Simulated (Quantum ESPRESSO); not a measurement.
**RbMnF3: parallel moments in the primitive cell**

Does RbMnF3 keep a moment from a parallel start?

Method: PBE with U = 4 eV on Mn d (ortho-atomic projectors); plane waves with GBRV 1.5 PBE potentials, no spin-orbit coupling, in Quantum ESPRESSO 7.5.

Most raw output is cut from this account.

## 1. The starting structure

Symmetry: Pm-3m, No. 221, cubic system. The conventional cell has a = 4.232 Å, b = 4.232 Å, c = 4.232 Å, α = 90.00°, β = 90.00°, γ = 90.00°. Nearest to Rb lie 12 F at 2.99 Å. Mn has 6 F at 2.12 Å nearest. Nearest to F lie 2 Mn at 2.12 Å and 4 Rb at 2.99 Å. Farther neighbours and most contacts between anions are not listed.

As a file:

```cif
data_structure
_symmetry_space_group_name_H-M 'P 1'
_symmetry_Int_Tables_number 1
_cell_length_a 4.2325
_cell_length_b 4.2325
_cell_length_c 4.2325
_cell_angle_alpha 90.000
_cell_angle_beta 90.000
_cell_angle_gamma 90.000
_cell_volume 75.82
loop_
_atom_site_label
_atom_site_type_symbol
_atom_site_fract_x
_atom_site_fract_y
_atom_site_fract_z
_atom_site_occupancy
Rb1 Rb 0.00000 0.00000 0.00000 1
Mn2 Mn 0.50000 0.50000 0.50000 1
F3 F 0.50000 0.00000 0.50000 1
F4 F 0.50000 0.50000 0.00000 1
F5 F 0.00000 0.50000 0.50000 1
```

The cell comes from Materials Project 2023-11-01, a database of computed structures, and need not be the stable phase.

The settings of this session are cheaper than careful work needs (see the inputs), so it shows what such settings give, not the properties of the crystal.

## 2. Start 1: ferro +

The signs are those of the starting moments on the seeded atoms, the atoms that are given a moment.

pw.in

```
&CONTROL
  calculation = 'scf'
  prefix = 'pwscf'
  outdir = './tmp'
  pseudo_dir = './pseudo'
  disk_io = 'nowf'
/
&SYSTEM
  ibrav = 0
  nat = 5
  ntyp = 3
  ecutwfc = 30
  ecutrho = 210
  nbnd = 34
  occupations = 'smearing'
  smearing = 'gaussian'
  degauss = 0.00734986
  nspin = 2
  starting_magnetization(1) = 0
  starting_magnetization(2) = 0.3
  starting_magnetization(3) = 0
/
&ELECTRONS
  conv_thr = 5d-07
  electron_maxstep = 150
  mixing_beta = 0.3
/
ATOMIC_SPECIES
Rb     85.4678 rb_pbe_v1.uspp.F.UPF
Mn     54.9380 mn_pbe_v1.5.uspp.F.UPF
F      18.9984 f_pbe_v1.4.uspp.F.UPF
CELL_PARAMETERS bohr
   7.9982131747    0.0000000000    0.0000000000
   0.0000000000    7.9982131747    0.0000000000
   0.0000000000    0.0000000000    7.9982131747
ATOMIC_POSITIONS crystal
Rb      0.0000000000    0.0000000000    0.0000000000
Mn      0.5000000000    0.5000000000    0.5000000000
F       0.5000000000    0.0000000000    0.5000000000
F       0.5000000000    0.5000000000    0.0000000000
F       0.0000000000    0.5000000000    0.5000000000
K_POINTS automatic
6 6 6 0 0 0
HUBBARD {ortho-atomic}
U Mn-3d 4.0000
```

On the command line:

```console
OMP_NUM_THREADS=1 mpirun -n 2 pw.x -nk 2 -in pw.in > pw.out
```

Run time: 15 s. Hardware: 2 MPI ranks of Arm Neoverse V2, shared host; peak memory 0.2 GiB.

Spin moment in the atom's sphere by atom:

```csv
atom,spin moment in the atom's sphere (μB)
Rb1,0.00
Mn2,4.26
F3,0.05
F4,0.05
F5,0.05
```

Numbers from this step:

```yaml
smearing_term_ts: 1.46e-13 eV
magnetization: 5 μB
absolute_magnetization: 5.007 μB
final_state: ferromagnetic
```

## 3. Run 2, typed as no spin polarisation

Changes to pw.in since step 2:

```diff
@@ -13,3 +13,3 @@
   ecutrho = 210
-  nbnd = 34
+  nbnd = 32
   occupations = 'smearing'
@@ -17,6 +17,2 @@
   degauss = 0.00734986
-  nspin = 2
-  starting_magnetization(1) = 0
-  starting_magnetization(2) = 0.3
-  starting_magnetization(3) = 0
 /
```

It took 7.4 s on 2 MPI ranks; peak memory 0.16 GiB; 15 s of CPU time.

Numbers from this step:

```yaml
smearing_term_ts: 0.03824 eV
final_state: non-magnetic (no spin polarisation)
```

## 4. An input with a fault

One input was spoiled on purpose, to see how the program answers.

Changes to pw.in since step 3:

```diff
@@ -13,3 +13,3 @@
   ecutrho = 210
-  nbnd = 32
+  nbnd = 34
   occupations = 'smearing'
@@ -17,2 +17,6 @@
   degauss = 0.00734986
+  nspin = 2
+  starting_magnetization(1) = 0
+  starting_magnetization(2) = 0.3
+  starting_magnetization(3) = 0
 /
@@ -20,4 +24,5 @@
   conv_thr = 5d-07
-  electron_maxstep = 150
-  mixing_beta = 0.3
+  electron_maxstep = 100
+  mixing_beta = 0.003
+  mixing_ndim = 1
 /
@@ -27,6 +32,6 @@
 F      18.9984 f_pbe_v1.4.uspp.F.UPF
-CELL_PARAMETERS bohr
-   7.9982131747    0.0000000000    0.0000000000
-   0.0000000000    7.9982131747    0.0000000000
-   0.0000000000    0.0000000000    7.9982131747
+CELL_PARAMETERS angstrom
+   4.2324721400    0.0000000000    0.0000000000
+   0.0000000000    4.2324721400    0.0000000000
+   0.0000000000    0.0000000000    4.2324721400
 ATOMIC_POSITIONS crystal
```

Run time: 2 min. Hardware: 2 MPI ranks; peak memory 0.26 GiB.

Residual by cycle:

cycle, log10 residual and a bar from the least value:
```
        1        0.7 ##############################
       10       -1.0 #########
       19       -1.1 ########
       28       -1.3 ######
       37       -1.3 #####
       46       -1.4 #####
       55       -1.5 ####
       64       -1.6 ###
       73       -1.6 ##
       82       -1.7 #
       91       -1.7 #
      100       -1.8
```

After 100 cycles the residual stands at 0.016, against 0.038 at cycle 51 and a least value of 0.016. The cap of 100 cycles in the input ended the loop.

The fault put into the input: mixing far too weak.

## 5. The states side by side

An order is kept where moments of 0.15 μB or more survive with the typed signs; meshes match where a doubled cell samples the same k points as the first cell.

Orders:

```csv
start,final state,typed order kept,energy over the lowest (meV a seeded atom),largest site moment (μB),net moment (μB a cell of the first run),mesh matched,CPU time (s)
ferro +,ferromagnetic,yes,0,4.257,5,yes,29.6
no spin polarisation,non-magnetic,-,4859,0,0,yes,14.63
```

## 6. The lowest state again, with its states saved

Changes to pw.in since step 4:

```diff
@@ -5,3 +5,3 @@
   pseudo_dir = './pseudo'
-  disk_io = 'nowf'
+  disk_io = 'low'
 /
@@ -9,2 +9,3 @@
   ibrav = 0
+  celldm(1) = 8
   nat = 5
@@ -13,3 +14,3 @@
   ecutrho = 210
-  nbnd = 34
+  nbnd = 38
   occupations = 'smearing'
@@ -24,5 +25,4 @@
   conv_thr = 5d-07
-  electron_maxstep = 100
-  mixing_beta = 0.003
-  mixing_ndim = 1
+  electron_maxstep = 150
+  mixing_beta = 0.3
 /
@@ -32,6 +32,6 @@
 F      18.9984 f_pbe_v1.4.uspp.F.UPF
-CELL_PARAMETERS angstrom
-   4.2324721400    0.0000000000    0.0000000000
-   0.0000000000    4.2324721400    0.0000000000
-   0.0000000000    0.0000000000    4.2324721400
+CELL_PARAMETERS alat
+   0.9997766468386    0.0000000000000    0.0000000000000
+   0.0000000000000    0.9997766468386    0.0000000000000
+   0.0000000000000    0.0000000000000    0.9997766468386
 ATOMIC_POSITIONS crystal
```

Wall time 15 s (2 MPI ranks); peak memory 0.27 GiB; 29 s of CPU time.

Read from the output:

| Property | Result |
| --- | --- |
| smearing term TS | 5.52e-27 eV |
| magnetization | 5 μB |
| absolute magnetization | 5.007 μB |
| final state | ferromagnetic |
| largest moment | 4.257 μB |

## 7. Another way to count moments

projwfc.x projects the saved states on orthogonalised atomic orbitals of the pseudopotential files.

Wall time 1.4 s (2 MPI ranks); peak memory 0.08 GiB.

```csv
atom,moment in the sphere (μB),Löwdin moment (μB),Löwdin charge (e)
Rb1,0.001,0.002,8.644
Mn2,4.257,4.842,14.230
F3,0.052,0.049,7.356
F4,0.052,0.049,7.356
F5,0.052,0.049,7.356
```

## 8. Occupations of the corrected shells in the lowest state

Occupations of the Hubbard shells:

```csv
block,type,shell,spin,electrons,occupation numbers
2,Mn,3d,up,4.984,0.994 0.994 0.998 0.998 0.998
2,Mn,3d,down,0.2032,0.022 0.022 0.022 0.068 0.068
```

## 9. Summary of results

```yaml
state_found: ferromagnetic (from ferro +)
largest_site_moment: 4.26 μB
state_without_moments_under_the_same_u: 4859 meV a seeded atom higher
```

Under a U the spinless run pays the Hubbard penalty of a partly filled shell, so its energy overstates what forming the moments gains. The largest moment reads 4.26 μB in the sphere and 4.84 μB by Löwdin projection; a site moment hangs on how space is shared out. No opposed start was run, so this says nothing of the order that the crystal takes. The smearing is not Fermi–Dirac, so its width is no temperature. The cutoff lies under the 40 Ry that these files are usually run at.

[Logs and program files are shortened in this print: banners, set-up blocks, solver, clock and traceback lines can be left out without a mark of their own.]

[Logs are printed without paths, hosts, clocks, repeated set-up lines and the standing remarks that a program may print on its own settings, such as how far it seeks lower states.]

[Hosts, paths, dates, database ids (printed as entryN), source tags and the programs' standing remarks are cut or masked in the printed files.]

[Where a cell is said to come from a database of computed structures, the database is the Materials Project.]
